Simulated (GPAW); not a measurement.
# How little is enough? Convergence of the optics of SiC (Moissanite)

Aim: the k-mesh of the sum at mesh points that the static response and the spectrum of SiC (Moissanite) need.

Method: DFT, PBE, plane-wave PAW (GPAW data sets), scalar-relativistic, RPA, optical limit, in GPAW 26.7.0.

This is a report of a sequence of runs, with most program output left out.

## (1) Set-up

Symmetry: P6_3mc, No. 186, hexagonal system. The conventional cell has a = 3.076 Å, b = 3.076 Å, c = 5.048 Å, α = 90.00°, β = 90.00°, γ = 120.00°. Nearest to Si lie 4 C at 1.87 to 1.94 Å. Nearest to C lie 4 Si at 1.87 to 1.94 Å. Farther neighbours are not listed.

## (2) Ground state

First the ground state: is it a metal or has it a gap?

Input file gs.py:

```python
from ase import Atoms
from ase.dft.bandgap import bandgap
from gpaw import GPAW, PW, FermiDirac

atoms = Atoms(['Si', 'Si', 'C', 'C'],
              cell=[[3.075999999976, 0.000000000000, 0.000000000000],
                    [-1.537999999988, 2.663894142020, 0.000000000000],
                    [0.000000000000, 0.000000000000, 5.048000000000]],
              scaled_positions=[[0.666666666667, 0.333333333333, 0.500000000000],
                                [0.333333333333, 0.666666666667, 0.000000000000],
                                [0.666666666667, 0.333333333333, 0.885000000000],
                                [0.333333333333, 0.666666666667, 0.385000000000]],
              pbc=[True, True, True])
atoms.calc = GPAW(mode=PW(550), xc='PBE', kpts={'size': (9, 9, 5), 'gamma': True},
                  occupations=FermiDirac(0.05), maxiter=150, txt='gs.txt')
print('energy (eV)', atoms.get_potential_energy())
print('Fermi level (eV)', atoms.calc.get_fermi_level())
print('valence electrons', atoms.calc.get_number_of_electrons())
print('gap (eV)', bandgap(atoms.calc, output=None)[0])
print('direct gap (eV)', bandgap(atoms.calc, direct=True, output=None)[0])
atoms.calc.write('gs.gpw')
```

Launch:

```sh
$ OMP_NUM_THREADS=1 python gs.py
```

Elapsed: 17 s, on 1 thread of Arm Neoverse V1, shared host; peak memory 0.16 GiB.

There is a gap, 2.31 eV on this mesh (points off the mesh can give less), so no carriers' term is needed.

## (3) Bands for the response

At the fixed density, many empty bands are solved on the mesh of the response, since the spectrum sums over them.

Input file nscf.py:

```python
from ase.dft.bandgap import bandgap
from gpaw import GPAW, FermiDirac

calc = GPAW('gs.gpw').fixed_density(kpts={'size': (12, 12, 7), 'gamma': True}, nbands=39, convergence={'bands': 33},
                                    occupations=FermiDirac(0.001), txt='nscf.txt')
print('gap (eV)', bandgap(calc, output=None)[0])
print('direct gap (eV)', bandgap(calc, direct=True, output=None)[0])
print('top band over the Fermi level (eV)', min(calc.get_eigenvalues(kpt=k)[32] for k in range(len(calc.get_ibz_k_points()))) - calc.get_fermi_level())
calc.write('full.gpw', mode='all')
```

Launch:

```sh
$ OMP_NUM_THREADS=1 python nscf.py
```

The job ended after 2.4 min (1 thread; peak memory 0.26 GiB).

## (4) Dielectric function, RPA

Local fields let the induced charge screen the field inside the cell, which as a rule lowers ε, most along directions where the density is uneven.

Input file df.py:

```python
from gpaw.response.df import DielectricFunction

df = DielectricFunction('full.gpw', frequencies={'type': 'nonlinear', 'domega0': 0.03, 'omega2': 8},
                        ecut=70,
                        eta=0.12,
                        nbands=33,
                        txt='df.txt')
for direction in ['x', 'z']:
    df.get_dielectric_function(xc='RPA', direction=direction, filename=f'df_{direction}.csv')
```

Launch:

```sh
$ OMP_NUM_THREADS=1 python df.py
```

It took 15 s on 1 thread; peak memory 0.27 GiB.

The Im ε has structure finer than the step of the table below, so its rows give means over 0.5 eV, whole bins alone (the curve runs from 0 to 14.0 eV). Peaks (eV: height): E ∥ x 6.28: 16.6, 7.38: 15.7; E ∥ z 5.22: 11.6, 5.82: 13.7, 6.33: 15.8.

Values under the direct gap are tails of Lorentzian lines. Im ε against photon energy; means over each step:

```
photon energy (eV)   E ∥ x   E ∥ z
               0.5  0.0121  0.0156
               1.0  0.0250  0.0324
               1.5  0.0397  0.0520
               2.0  0.0575  0.0767
               2.5  0.0807   0.110
               3.0   0.113   0.161
               3.5   0.164   0.247
               4.0   0.256   0.436
               4.5   0.545    1.32
               5.0    1.83    7.00
               5.5    4.53    10.3
               6.0    12.2    13.2
               6.5    14.4    14.9
               7.0    13.9    14.5
               7.5    13.5    13.6
               8.0    10.7    11.1
               8.5    9.90    8.54
               9.0    9.68    7.95
               9.5    6.80    5.92
              10.0    5.75    5.05
              10.5    4.94    4.30
              11.0    4.71    3.79
              11.5    3.44    2.80
              12.0    3.05    3.06
              12.5    2.26    2.55
              13.0    2.30    2.36
              13.5    2.11    1.80
```

## (5) K-mesh of the sum at mesh points

A plain sum over mesh points converges slowly, because sharp features of the joint density of states are sampled at few places.

Changes to df.py since step 4:

```diff
@@ -7,3 +7,3 @@
                         txt='df.txt')
-for direction in ['x', 'z']:
+for direction in ['x']:
     df.get_dielectric_function(xc='RPA', direction=direction, filename=f'df_{direction}.csv')
```

Each run of this series follows a band step on its own mesh, and only the first axis is run.

```
k-mesh of the sum at mesh points  electronic dielectric constant ε∞ along x  against the last (%)  curve against the last (%)     time  memory (GiB)
                           6×6×3                                      6.915                 +5.69                        28.2     26 s          0.25
                           9×9×4                                      6.589                 +0.70                        18.7     61 s          0.26
                           9×9×5                                      6.585                 +0.65                        15.7     69 s          0.26
                         12×12×6                                      6.548                 +0.07                        11.0  2.3 min          0.27
                         12×12×7                                      6.546                 +0.05                        11.2  2.6 min          0.27
                         15×15×8                                      6.543                 +0.00                         0.0  4.5 min          0.28
```

The curve's departure is the area between Im ε of a run and of the last, over the area under the last, as far as both reach. Times are for 1 thread of Arm Neoverse V1, shared host, the bands' step included.

The Im ε has structure finer than the step of the table below, so its rows give means over 0.5 eV, whole bins alone (the curve runs from 0 to 14.0 eV). Peaks (eV: height): 6×6×3 5.08: 5.92, 6.33: 25.9, 7.04: 18.2, 10.88: 8.54; 12×12×6 6.28: 16.3, 7.32: 15.6; 15×15×8 6.99: 19.4.

The runs together. The Im ε by photon energy; means over each step:

```
photon energy (eV)   6×6×3  12×12×6  15×15×8
               0.5  0.0138   0.0121   0.0121
               1.0  0.0286   0.0250   0.0249
               1.5  0.0456   0.0397   0.0396
               2.0  0.0665   0.0576   0.0574
               2.5  0.0942   0.0808   0.0805
               3.0   0.134    0.113    0.113
               3.5   0.198    0.164    0.163
               4.0   0.323    0.257    0.254
               4.5   0.741    0.540    0.534
               5.0    3.84     1.97     1.90
               5.5    4.33     4.31     4.47
               6.0    16.3     12.4     11.3
               6.5    20.2     14.1     14.6
               7.0    14.8     14.2     17.1
               7.5    9.69     13.4     10.6
               8.0    10.5     10.9     10.8
               8.5    7.54     10.1     9.74
               9.0    5.54     9.24     9.51
               9.5    5.26     6.78     7.43
              10.0    6.99     5.90     6.44
              10.5    4.88     4.98     4.86
              11.0    7.78     4.57     3.75
              11.5    4.81     3.54     3.44
              12.0    3.95     3.08     2.98
              12.5    1.73     2.24     2.87
              13.0    1.78     2.26     2.33
              13.5    1.65     2.06     1.95
```

From 9×9×4 on, the result stays within 1 % of the last run, at 22 % of its time. The curve still moves by 11 % between the last two runs.

## (6) Summary of results

* k-mesh of the sum at mesh points: 9×9×4 (6.589, 61 s)

In words: Settings that hold the static response within 1 %: k-mesh of the sum at mesh points: 9×9×4. The cheapest run is off by 5.7 %. The other settings weren't varied here. Convergence concerns the numerics only. Excitons and phonon-assisted transitions are missing; PBE gaps are as a rule too small, which pulls the onset down and ε∞ up. The sum runs over mesh points, so small or evenly spaced maxima can still be ripples of the mesh.

[Machine, clock and banner lines and Python warnings are left out of the logs.]

[Logs are printed without paths, hosts, clocks, repeated set-up lines and the standing remarks that a program may print on its own settings, such as how far it seeks lower states.]

[Hosts, paths, dates, database ids (printed as entryN), source tags and the programs' standing remarks are cut or masked in the printed files.]
